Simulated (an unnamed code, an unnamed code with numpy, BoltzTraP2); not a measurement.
## MgCdTe2: |S| of electrons against n = N_ionised, fitted and tested on a withheld row

System: MgCdTe2, 1 Mg, 1 Cd and 2 Te in the cell, space group R3m. Cell as run: a = 7.901, b = 7.901, c = 7.901 Å, angles 33.7, 33.7, 33.7°, 4 atoms. From the study “MgCdTe2: polar coupling, polarons and model mobilities”.

Method: DFT PBEsol, scalar-relativistic, plane waves, PAW (unnamed code). Settings shared by all rows: cutoff 420 eV. The relaxation-time mobilities include in-scattering, computed again from the inputs after a first pass without it. The continuum model cannot tell whether a carrier traps itself on a few atoms, as holes do in many halides and oxides. Two models stand side by side: the polaron model dresses the carrier and counts polar modes alone, while the relaxation-time model keeps the bare mass and adds acoustic and impurity scattering, so their mobilities need not agree. Hellwarth's formula also reads low where kT is well under the phonon energy, by about 3kT/2ħω. These are closed-form models on parabolic, isotropic bands, good for trends.

Parabolic valleys; elastic rates added, polar scattering with in-scattering (Rode's ladder).

The table, with one value held back:

| n = N_ionised (cm⁻³) | \|S\| of electrons (μV/K) |
| --- | --- |
| 1.000e15 | 783 |
| 1.000e16 | 590 |
| 1.000e17 | ? |
| 1.000e18 | 236 |
| 1.000e19 | 88 |
| 1.000e20 | 22 |

Q: Fit the rows given and predict the |S| of electrons at n = N_ionised = 1.000e17 cm⁻³.

**Law.** For a non-degenerate semiconductor the Seebeck coefficient moves by (k/e) ln 10 = 198 μV/K for each decade of carriers, a straight line in log10 n. Only rows with |S| over 200 μV/K (a picked bound, near the onset of degeneracy) and past any maximum of |S| are used. In symbols, S = c0 + c1 log10 n, with |S| of electrons in μV/K.

**Fit.** Least squares on 3 rows: the means are 16.3333 for log10 n and 536.333 for the value; the sums about the means are Sxx = 4.66667 and Sxy = -847.333. So c1 = Sxy/Sxx = -181.57 and c0 = 536.333 − c1 × 16.3333 = 3502.

| n = N_ionised (cm⁻³) | log10 n | computed | fit | computed − fit |
| --- | --- | --- | --- | --- |
| 1.000e15 | 15 | 783 | 778.5 | 4.5 |
| 1.000e16 | 16 | 590 | 596.9 | -6.9 |
| 1.000e18 | 18 | 236 | 233.7 | 2.3 |

The slope is -182 μV/K a decade, 92 % of the non-degenerate 198.

**Prediction.** At n = N_ionised = 1.000e17 cm⁻³, log10 n = 17, so the law predicts 415.3 μV/K. The computed value is 409 μV/K, 6.3 below the prediction (1.5 % of it). The row lies between fitted rows, so this is an interpolation.

Wall times in the study that this comes from, which may hold more runs than are used here (PBEsol, MgCdTe2, 4 atoms), all on 2 threads of Intel Xeon 6975P-C (Granite Rapids), shared host:

| program | run | k-mesh | cutoff | dense mesh | runs | wall time |
| --- | --- | --- | --- | --- | --- | --- |
| unnamed code | SCF | 6×6×6 | 420 eV | – | 1 | 3.1 s |
| unnamed code | cell relaxation | 9×9×9 | 420 eV | – | 2 | 37 to 52 s each |
| unnamed code | SCF, dense-mesh levels and bands, from a saved state | 9×9×9 | 420 eV | 18×18×18 | 1 | 59 s |
| unnamed code | SCF and states at listed k-points, from a saved state | 9×9×9 | 420 eV | – | 1 | 23 s |
| BoltzTraP2 | BoltzTraP2 interpolation and integration | – | – | 18×18×18 | 1 | 4.3 s |
| unnamed code | relaxation of atoms and states at listed k-points | 6×6×6 | 420 eV | – | 6 | 11 to 29 s each |
| unnamed code | DFPT phonons | 9×9×9 | 420 eV | – | 1 | 11 min |

[Hosts, paths, dates, database ids (printed as entryN), source tags and the programs' standing remarks are cut or masked in the printed files.]
